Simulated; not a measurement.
## Optical response of a layer of SrH2O2 (model structure)

Wanted: the polarisability per area and the absorbance of a SrH2O2 (model structure) sheet. The structure is a model built here, which may or may not match a known phase.

Main program and level: unnamed code; DFT, PBE, plane-wave PAW, default files, scalar-relativistic, independent-particle optical response without local fields.

## 1. Set-up

The cell holds 5 atoms: 1 Sr, 2 O and 2 H. Its edges and angles: a = 4.048 Å, b = 4.048 Å, c = 29.838 Å, α = 90.0°, β = 90.0°, γ = 60.0°. All Ca replaced by Sr in a single layer of CaH2O2. Vacuum lies along c. The height across the vacuum is the one that the program set for its solve, not the one typed.

As a file:

```cif
data_structure
_symmetry_space_group_name_H-M 'P 1'
_symmetry_Int_Tables_number 1
_cell_length_a 4.0480
_cell_length_b 4.0480
_cell_length_c 29.8376
_cell_angle_alpha 90.000
_cell_angle_beta 90.000
_cell_angle_gamma 60.000
_cell_volume 423.41
loop_
_atom_site_label
_atom_site_type_symbol
_atom_site_fract_x
_atom_site_fract_y
_atom_site_fract_z
_atom_site_occupancy
Sr1 Sr 0.66667 0.66667 0.33787 1
O2 O 0.00000 0.00000 0.30013 1
O3 O 0.33333 0.33333 0.36706 1
H4 H 0.00000 0.00000 0.26588 1
H5 H 0.33333 0.33333 0.33255 1
```

## 2. Relaxation

The structure was built or cut out here, so it is relaxed before any spectrum is computed.

This step: DFT, PBE, plane-wave PAW, default files, scalar-relativistic, relaxation.

input.yaml

```yaml
crystal:
  lattice:
    - [4.04795276, 0.0, 0.0]
    - [2.02397638, 3.50562993, 0.0]
    - [0.0, 0.0, 18.88545421]
  atoms:
    - { symbol: Sr, position: [0.66666667, 0.66666667, 0.53381324] }
    - { symbol: O, position: [0.0, 0.0, 0.47417541] }
    - { symbol: O, position: [0.33333333, 0.33333333, 0.57992418] }
    - { symbol: H, position: [0.0, 0.0, 0.42007582] }
    - { symbol: H, position: [0.33333333, 0.33333333, 0.52540945] }
  periodic: [true, true, false]
kpoints:
  mp_grid: { grid: [8, 8, 1] }
scf:
  occupations: { method: fermi_dirac, width: 0.05 }
hamiltonian:
  xc: pbe
  pseudopotentials: { kind: paw }
output:
  forces: true
  stress: true
relax:
  f_tol: 0.02
  max_steps: 50
  cell: {}
```

The run is started by

```sh
$ dft run input.yaml --threads 4 --pin off --max-ram 8192MiB --backend cpu --events-out ev --progress --plain --runs-dir out
```

Numbers of over 12 decimals in the logs are rounded to 6 here.

Log:

```text
Warning: crystal.periodic: the lattice vector that does not repeat stood 0.000° off the slab's normal, 18.885 Å along it as the deck builds it. The run solves the slab on a vector along the normal, 29.838 Å long, with every atom where it was (on the deck's vector they left 15.87 Å outside them, and the widest stretch free of ions among them is 1.02 Å). A fractional position that the run reports is one of the run's ce [...]
crystal.periodic: the lattice vector that does not repeat stood 0.000° off the slab's normal, 18.885 Å along it as the deck builds it. The run solves the slab on a vector along the normal, 29.838 Å long, with every atom where it was (on the deck's vector they left 15.87 Å outside them, and the widest stretch free of ions among them is 1.02 Å). A fractional position that the run reports is one of the run's cell, which [...]
Engine: dft, x86_64-unknown-linux-gnu
Pseudopotentials: kind: paw
Pseudopotential: Sr, paw, valence charge 10, recommended cutoff 420 eV (normal), Sr.paw
Pseudopotential: O, paw, valence charge 6, recommended cutoff 420 eV (normal), O.paw
Pseudopotential: H, paw, valence charge 1, recommended cutoff 420 eV (normal), H.paw
Functional definition: PBE
  parameter kappa = 0.804
  parameter beta = 0.066725
  exchange = pbe_x(kappa = kappa, mu = beta*pi^2/3)
  correlation = pbe_c(beta = beta)
Crystal: 5 atoms, lattice volume = 423.414 Å³
Basis set: ecut = 420 eV, 8307 PW (Γ), exchange–correlation on 60×60×400 points (8 copies of the dense FFT grid, shifted against one another)
Bands: 17, of which v1, the nominal top of the filled ones, is band 12 counted from 1 (11 counted from 0)
Symmetry: 6 space group operations
Space group: P3m1 (ITA 156), of the structure as read, at distance tolerance 7.5e-5 Å
k-points: 10 of 64 (time reversal used)
Non-local potential: Sr, projectors of the file, l = 0: 3, l = 1: 2, l = 2: 2
Non-local potential: O, projectors of the file, l = 0: 2, l = 1: 2, l = 2: 1
Non-local potential: H, projectors of the file, l = 0: 2, l = 1: 1
PAW form: soft (Blöchl's): semilocal exchange-correlation on the pseudo side does not see the compensation charge
PAW one-centre angular grid: Sr, 110 points (default); XC on 64 Gauss nodes
PAW one-centre angular grid: O, 110 points (default); XC on 64 Gauss nodes
PAW one-centre angular grid: H, 110 points (default); XC on 64 Gauss nodes
Initial density: superposition of atomic densities (neutral atoms: chi_scale 0, normalization atom), corrected by the library's trained network
Initial wavefunctions: pseudopotential atomic-orbital guess
Functional: x = pbe(κ = 0.804, μ = 0.219515), c = pbe(β = 0.066725)
SCF iter   1: F=—  HF=-4714.050990 eV  |F-HF|=—  |Δ(HF+E_count)|=         —  Δρ=1.12e-3  dr2=1.35e-2  ethr=1.77e-3  ⟨swp⟩=11.8  Hψ=1596  notcnv=0
preconditioner: auto → none  [insulator: Δε(μ)=3.320 eV  Ē_g=14.134 eV  σ=0.050 eV  W_gap=1.00  n_scr=16 (ndim 8)  ℏωp=8.5 eV  f_vac=0.819  D(μ)=0.00/eV (n_scr^D=0)  ε∞_Penn≈1.4]
SCF iter   2: F=—  HF=-4714.049242 eV  |F-HF|=—  |Δ(HF+E_count)|=   1.75e-3  Δρ=8.74e-4  dr2=4.44e-3  ethr=5.63e-5  ⟨swp⟩=3.6  Hψ=496  notcnv=0  defer=10
SCF iter   3: F=—  HF=-4714.049093 eV  |F-HF|=—  |Δ(HF+E_count)|=   1.49e-4  Δρ=6.00e-4  dr2=1.72e-3  ethr=1.85e-5  ⟨swp⟩=2.3  Hψ=308  notcnv=0  defer=10
SCF iter   4: F=—  HF=-4714.048969 eV  |F-HF|=—  |Δ(HF+E_count)|=   1.23e-4  Δρ=1.28e-4  dr2=7.79e-5  ethr=7.19e-6  ⟨swp⟩=3.1  Hψ=310  notcnv=0  defer=10
SCF iter   5: F=—  HF=-4714.048996 eV  |F-HF|=—  |Δ(HF+E_count)|=   2.67e-5  Δρ=6.20e-5  dr2=1.76e-5  ethr=3.25e-7  ⟨swp⟩=3.0  Hψ=312  notcnv=0  defer=10
SCF iter   6: F=—  HF=-4714.049012 eV  |F-HF|=—  |Δ(HF+E_count)|=   1.62e-5  Δρ=3.26e-5  dr2=3.64e-6  ethr=7.33e-8  ⟨swp⟩=2.9  Hψ=309  notcnv=0  defer=10
SCF iter   7: F=—  HF=-4714.049014 eV  |F-HF|=—  |Δ(HF+E_count)|=   2.01e-6  Δρ=1.02e-5  dr2=2.25e-7  ethr=1.52e-8  ⟨swp⟩=2.8  Hψ=272  notcnv=0  defer=10
SCF iter   8: F=-4714.049015 eV  HF=-4714.049015 eV  |F-HF|=3.54e-9  |Δ(HF+E_count)|=   1.01e-6  Δρ=2.28e-6  dr2=1.98e-8  ethr=4.17e-10  ⟨swp⟩=7.0  Hψ=798  notcnv=0
SCF 1 converged in 8 iterations: F = -4714.049015 eV  dr2 = 1.98e-8
  greatest PAW one-centre occupation: 0.987 electrons in one spin orbital (limit 2), on the Sr atom at site 0 (counted from 0), in its partial waves of l = 0
relax step   1: F+E_penalty+E_count = -4714.04901531 eV  Δ(F+E_penalty+E_count) = +0.000e0 eV  max|allowed force component| = 2.519e0 eV/Å  Δτ_max = 0.0000 Å  P = +1.823 N/m  Ω = 423.414 Å³  fix = [c, alpha, beta]  reactions: c +0.000 N/m  (8 SCF iters, dr2 threshold 1.00e-7 eV, accepted)
Crystal: 5 atoms, lattice volume = 436.394 Å³
Basis set: ecut = 420 eV, 8415 PW (Γ), exchange–correlation on 60×60×400 points (8 copies of the dense FFT grid, shifted against one another)
Initial density: handed on by an earlier stage of this run
Initial wavefunctions: those handed on with the density
iter 1 solved again at ethr=1.54e-3 eV; its pass at ethr=3.10e-3 eV (dr2=3.70e-1 eV) is discarded
SCF iter   1: F=—  HF=-4714.273112 eV  |F-HF|=—  |Δ(HF+E_count)|=         —  Δρ=7.68e-3  dr2=3.53e-1  ethr=1.54e-3  ⟨swp⟩=1.3  Hψ=1492  notcnv=0
preconditioner: auto → none  [insulator: Δε(μ)=3.551 eV  Ē_g=14.139 eV  σ=0.050 eV  W_gap=1.00  n_scr=14 (ndim 8)  ℏωp=8.3 eV  f_vac=0.814  D(μ)=0.00/eV (n_scr^D=0)  ε∞_Penn≈1.3]
SCF iter   2: F=—  HF=-4714.167137 eV  |F-HF|=—  |Δ(HF+E_count)|=   1.06e-1  Δρ=3.20e-3  dr2=4.42e-2  ethr=1.47e-3  ⟨swp⟩=4.9  Hψ=679  notcnv=0  defer=10
SCF iter   3: F=—  HF=-4714.159728 eV  |F-HF|=—  |Δ(HF+E_count)|=   7.41e-3  Δρ=1.83e-3  dr2=7.65e-3  ethr=1.84e-4  ⟨swp⟩=4.2  Hψ=400  notcnv=0  defer=10
SCF iter   4: F=—  HF=-4714.160128 eV  |F-HF|=—  |Δ(HF+E_count)|=   4.00e-4  Δρ=1.08e-3  dr2=3.41e-3  ethr=3.19e-5  ⟨swp⟩=3.0  Hψ=372  notcnv=0  defer=10
SCF iter   5: F=—  HF=-4714.159907 eV  |F-HF|=—  |Δ(HF+E_count)|=   2.21e-4  Δρ=2.87e-4  dr2=1.53e-4  ethr=1.42e-5  ⟨swp⟩=2.3  Hψ=242  notcnv=0  defer=10
SCF iter   6: F=—  HF=-4714.159938 eV  |F-HF|=—  |Δ(HF+E_count)|=   3.16e-5  Δρ=7.74e-5  dr2=1.74e-5  ethr=6.38e-7  ⟨swp⟩=2.4  Hψ=294  notcnv=0  defer=10
SCF iter   7: F=—  HF=-4714.159941 eV  |F-HF|=—  |Δ(HF+E_count)|=   2.39e-6  Δρ=2.62e-5  dr2=2.09e-6  ethr=7.25e-8  ⟨swp⟩=2.9  Hψ=295  notcnv=0  defer=10
SCF iter   8: F=-4714.159941 eV  HF=-4714.159941 eV  |F-HF|=6.89e-8  |Δ(HF+E_count)|=   8.70e-8  Δρ=8.32e-6  dr2=1.32e-7  ethr=2.08e-9  ⟨swp⟩=6.9  Hψ=767  notcnv=0
SCF 2 converged in 8 iterations: F = -4714.159941 eV  dr2 = 1.32e-7
[...]
SCF iter   3: F=—  HF=-4714.213604 eV  |F-HF|=—  |Δ(HF+E_count)|=   4.61e-3  Δρ=2.94e-3  dr2=1.75e-2  ethr=1.80e-4  ⟨swp⟩=4.2  Hψ=422  notcnv=0  defer=10
SCF iter   4: F=—  HF=-4714.212404 eV  |F-HF|=—  |Δ(HF+E_count)|=   1.20e-3  Δρ=1.25e-3  dr2=1.99e-3  ethr=7.28e-5  ⟨swp⟩=2.7  Hψ=341  notcnv=0  defer=10
SCF iter   5: F=—  HF=-4714.212812 eV  |F-HF|=—  |Δ(HF+E_count)|=   4.08e-4  Δρ=2.74e-4  dr2=2.23e-4  ethr=8.28e-6  ⟨swp⟩=3.6  Hψ=340  notcnv=0  defer=10
SCF iter   6: F=—  HF=-4714.212718 eV  |F-HF|=—  |Δ(HF+E_count)|=   9.35e-5  Δρ=7.23e-5  dr2=1.91e-5  ethr=9.28e-7  ⟨swp⟩=2.7  Hψ=301  notcnv=0  defer=10
SCF iter   7: F=—  HF=-4714.212716 eV  |F-HF|=—  |Δ(HF+E_count)|=   2.31e-6  Δρ=3.02e-5  dr2=2.13e-6  ethr=7.97e-8  ⟨swp⟩=2.5  Hψ=285  notcnv=0  defer=10
SCF iter   8: F=-4714.212716 eV  HF=-4714.212716 eV  |F-HF|=2.51e-7  |Δ(HF+E_count)|=   4.97e-8  Δρ=9.95e-6  dr2=4.12e-7  ethr=2.08e-9  ⟨swp⟩=6.6  Hψ=772  notcnv=0
SCF 3 converged in 8 iterations: F = -4714.212716 eV  dr2 = 4.12e-7
relax step   3: F+E_penalty+E_count = -4714.21271563 eV  Δ(F+E_penalty+E_count) = -5.277e-2 eV  max|allowed force component| = 2.538e-1 eV/Å  Δτ_max = 0.1585 Å  P = +0.441 N/m  Ω = 446.169 Å³  energy of the carried Pulay correction = -1.112e-2 eV  fix = [c, alpha, beta]  reactions: c +0.000 N/m  (8 SCF iters, dr2 threshold 5.00e-7 eV, accepted)
[...]
relax step   4: F+E_penalty+E_count = -4714.23684577 eV  Δ(F+E_penalty+E_count) = -2.413e-2 eV  max|allowed force component| = 1.147e-1 eV/Å  Δτ_max = 0.0676 Å  P = +0.423 N/m  Ω = 441.480 Å³  energy of the carried Pulay correction = -8.878e-3 eV  fix = [c, alpha, beta]  reactions: c +0.000 N/m  (7 SCF iters, dr2 threshold 5.00e-7 eV, accepted)
[...]
relax step   5: F+E_penalty+E_count = -4714.23799009 eV  Δ(F+E_penalty+E_count) = -1.144e-3 eV  max|allowed force component| = 6.706e-2 eV/Å  Δτ_max = 0.0065 Å  P = +0.233 N/m  Ω = 443.202 Å³  energy of the carried Pulay correction = -9.705e-3 eV  fix = [c, alpha, beta]  reactions: c +0.000 N/m  (5 SCF iters, dr2 threshold 5.00e-7 eV, accepted)
[...]
relax step   6: F+E_penalty+E_count = -4714.23775568 eV  Δ(F+E_penalty+E_count) = +2.344e-4 eV  max|allowed force component| = 1.472e-3 eV/Å  Δτ_max = 0.0053 Å  P = +0.019 N/m  Ω = 445.311 Å³  energy of the carried Pulay correction = -1.071e-2 eV  fix = [c, alpha, beta]  reactions: c +0.000 N/m  (5 SCF iters, dr2 threshold 2.81e-7 eV, accepted)
[...]
relax step   7: F+E_penalty+E_count = -4714.25241328 eV  Δ(F+E_penalty+E_count) = -1.466e-2 eV  max|allowed force component| = 3.197e-3 eV/Å  Δτ_max = 0.0000 Å  P = +0.198 N/m  Ω = 445.311 Å³  fix = [c, alpha, beta]  reactions: c +0.000 N/m  stress off target by 1.98e-1 N/m on what of the cell is left free  SCF on the basis re-selected at this cell (its energy is not comparable with the rows above)  (8 SCF iters)
[...]
relax step   8: F+E_penalty+E_count = -4714.25182407 eV  Δ(F+E_penalty+E_count) = +5.892e-4 eV  max|allowed force component| = 7.325e-3 eV/Å  Δτ_max = 0.0029 Å  P = +0.030 N/m  Ω = 447.663 Å³  energy of the carried Pulay correction = -1.149e-3 eV  fix = [c, alpha, beta]  reactions: c +0.000 N/m  (6 SCF iters, dr2 threshold 5.79e-8 eV, accepted)
iter 1 solved again at ethr=1.98e-6 eV; its pass at ethr=3.10e-3 eV (dr2=4.75e-4 eV) is discarded
SCF iter   1: F=—  HF=-4714.252460 eV  |F-HF|=—  |Δ(HF+E_count)|=         —  Δρ=3.09e-5  dr2=2.85e-7  ethr=1.98e-6  ⟨swp⟩=4.7  Hψ=2215  notcnv=0
eigensolver tolerance schedule: the retry pair's looser diagonalisation over-reported the residual by 1669.56 of it (diagonalisation noise at an unbounded share of the residual, at the tolerance the schedule requests for it); recorded, not acted on — ethr = c·dr2/N_el stays at c = 1.0e-1
preconditioner: auto → none  [insulator: Δε(μ)=3.568 eV  Ē_g=14.199 eV  σ=0.050 eV  W_gap=1.00  n_scr=14 (ndim 8)  ℏωp=8.2 eV  f_vac=0.822  D(μ)=0.00/eV (n_scr^D=0)  ε∞_Penn≈1.3]
SCF iter   2: F=—  HF=-4714.252712 eV  |F-HF|=—  |Δ(HF+E_count)|=   2.52e-4  Δρ=1.56e-5  dr2=1.61e-7  ethr=1.19e-9  ⟨swp⟩=4.9  Hψ=530  notcnv=0
SCF iter   3: F=—  HF=-4714.252876 eV  |F-HF|=—  |Δ(HF+E_count)|=   1.65e-4  Δρ=8.54e-6  dr2=4.29e-8  ethr=6.69e-10  ⟨swp⟩=2.0  Hψ=280  notcnv=0
SCF iter   4: F=—  HF=-4714.252988 eV  |F-HF|=—  |Δ(HF+E_count)|=   1.12e-4  Δρ=1.06e-6  dr2=9.21e-10  ethr=1.79e-10  ⟨swp⟩=2.7  Hψ=313  notcnv=0
SCF iter   5: F=—  HF=-4714.252994 eV  |F-HF|=—  |Δ(HF+E_count)|=   5.94e-6  Δρ=3.03e-7  dr2=1.84e-10  ethr=3.84e-12  ⟨swp⟩=3.2  Hψ=339  notcnv=0
SCF iter   6: F=—  HF=-4714.252995 eV  |F-HF|=—  |Δ(HF+E_count)|=   6.36e-7  Δρ=1.50e-7  dr2=7.93e-11  ethr=1.00e-12  ⟨swp⟩=2.6  Hψ=309  notcnv=0
SCF iter   7: F=-4714.252995 eV  HF=-4714.252995 eV  |F-HF|=3.70e-8  |Δ(HF+E_count)|=   1.01e-7  Δρ=3.79e-8  dr2=3.64e-12  ethr=1.00e-12  ⟨swp⟩=7.2  Hψ=1066  notcnv=0
SCF 9 converged in 7 iterations: F = -4714.252995 eV  dr2 = 3.64e-12
relax step   9: F+E_penalty+E_count = -4714.25299493 eV  Δ(F+E_penalty+E_count) = -1.171e-3 eV  max|allowed force component| = 7.104e-3 eV/Å  Δτ_max = 0.0000 Å  P = +0.036 N/m  Ω = 447.663 Å³  fix = [c, alpha, beta]  reactions: c +0.000 N/m  stress off target by 3.59e-2 N/m on what of the cell is left free  SCF on the basis re-selected at this cell (its energy is not comparable with the rows above)  (7 SCF iters)
basis re-selected at this cell: Δ(F+E_penalty+E_count) = -1.171e-3 eV, ΔP = +0.006 N/m vs the last step (what re-selecting the basis moved, of the pressure what is left beyond the Pulay correction that the steps carried, after the strain that the cell walked since its last selection, with what the two solves' SCF thresholds leave and, on support functions, any second-order correction that the steps lacked; it is no m [...]
SCF converged after 7 iterations
Free energy (F): -4714.252995 eV
Harris-Foulkes:  -4714.252995 eV  (|F-HF|=3.70e-8)
Internal energy: -4714.252995 eV  (E = F + TS)
E sigma→0 (E₀):  -4714.252995 eV
Fermi energy:    -3.553287 eV
--- Per-component energies (eV) ---
  E_band       = -368.698727
  E_kinetic    = 624.910917
  E_local      = -23813.267433  (includes V_loc(G=0)·N_el)
  E_nonlocal   = 301.641514
  E_hartree    = 11503.240552
  E_xc         = -339.971873
  E_vxc        = -374.798850  (∫ρ·V_xc dr)
  E_paw        = -3012.055770  (= ΣΔE_a)
  E_vpaw       = -113.668378  (= ΣTr[D̂ρ^β])
  E_aug_tail   = 0.002285  (compensation charges beyond the density's cutoff)
  E_ewald      = 10021.246812
  E_smearing   = -0.000000  (= −TS)
  E_closure    = 0.000000  (closes the sum)
  Σ components = -4714.252995   (vs F -4714.252995, Δ=0.00e0)
--- Forces (eV/Å), atoms counted from 1 ---
  atom   1  Sr     0.00000000    -0.00000000     0.00284684
  atom   2  O     -0.00000000    -0.00000000     0.00505940
  atom   3  O     -0.00000000     0.00000000     0.00411132
  atom   4  H      0.00000000     0.00000000    -0.00491380
  atom   5  H      0.00000000     0.00000000    -0.00710423
  max |Σ_I F_I| component: 4.69e-7 eV/Å
--- 2D stress c σ (N/m, compression-positive) ---
        0.035869       0.000000      -0.000000
        0.000000       0.035869       0.000000
       -0.000000       0.000000       0.000000
  P = ½ c Tr σ = 0.0359 N/m
--- Relaxed structure (7 steps of the walk, 7 accepted, 2 SCFs on fresh bases) ---
  F+E_penalty+E_count = -4714.25299493 eV   max|allowed force component| = 7.104e-3 eV/Å   (the final SCF, on the basis selected at the relaxed cell)
  cell:  # Å, volume = 447.6634 Å³
    - [4.162252, 0, 0]
    - [2.081126, 3.604616, 0]
    - [0, 0, 29.837618]
  atoms:
    - { symbol: Sr, position: [0.666667, 0.666667, 0.340929] }
    - { symbol: O, position: [-6.282276529180816e-17, -2.1464311915574535e-17, 0.300191] }
    - { symbol: O, position: [0.333333, 0.333333, 0.363744] }
    - { symbol: H, position: [-6.043126928723271e-17, -2.1464311915574532e-17, 0.267703] }
    - { symbol: H, position: [0.333333, 0.333333, 0.330925] }
```

Wall time 12 s (4 threads of Intel Xeon Platinum 8488C (Sapphire Rapids), shared host); peak memory 0.64 GiB; 43 s of CPU time.

With the open boundary the program solves in a cell lengthened to 29.8 Å along the normal; volumes below are of that cell.

The steps of the relaxation:

```tsv
step	energy less that of the first step (eV)	largest force component (eV/Å)	volume (Å³)
1	0.0000	2.5193	423.41
2	-0.1109	0.8081	436.39
3	-0.1637	0.2538	446.17
4	-0.1878	0.1147	441.48
5	-0.1890	0.0671	443.20
6	-0.1887	0.0015	445.31
7*	-0.2034	0.0032	445.31
8	-0.2028	0.0073	447.66
9*	-0.2040	0.0071	447.66
```

Relaxation steps marked * repeat the geometry before them on a plane-wave basis chosen anew for their cell, so energy and pressure can jump there.

Forces are held to the 6 operations that the run works with; a distortion that breaks them can't arise in this run.

```tsv
cell as run	before	after	change
a (Å)	4.048	4.162	+2.8 %
b (Å)	4.048	4.162	+2.8 %
```

The atoms that moved most (Å, along periodic axes as changes of fractional coordinates times the final cell, across vacuum about the mean position):

```tsv
atom	dx	dy	dz	length
O3	0.000	0.000	-0.099	0.099
Sr1	0.000	0.000	0.091	0.091
H4	0.000	0.000	0.054	0.054
H5	0.000	0.000	-0.049	0.049
```

The relaxed structure:

```xyz
5
Lattice="4.1623 0.0000 0.0000 2.0811 3.6046 0.0000 0.0000 0.0000 29.8376" Properties=species:S:1:pos:R:3
Sr    4.1623    2.4031   10.1725
O     0.0000    0.0000    8.9570
O     2.0811    1.2015   10.8533
H     0.0000    0.0000    7.9876
H     2.0811    1.2015    9.8740
```

The relaxation ends with a largest force component of 0.0071 eV/Å.

(Part 1 of 2 ends here.)

[Logs are printed without paths, hosts, clocks, repeated set-up lines and the standing remarks that a program may print on its own settings, such as how far it seeks lower states.]

[Hosts, paths, dates, database ids (printed as entryN), source tags and the programs' standing remarks are cut or masked in the printed files.]
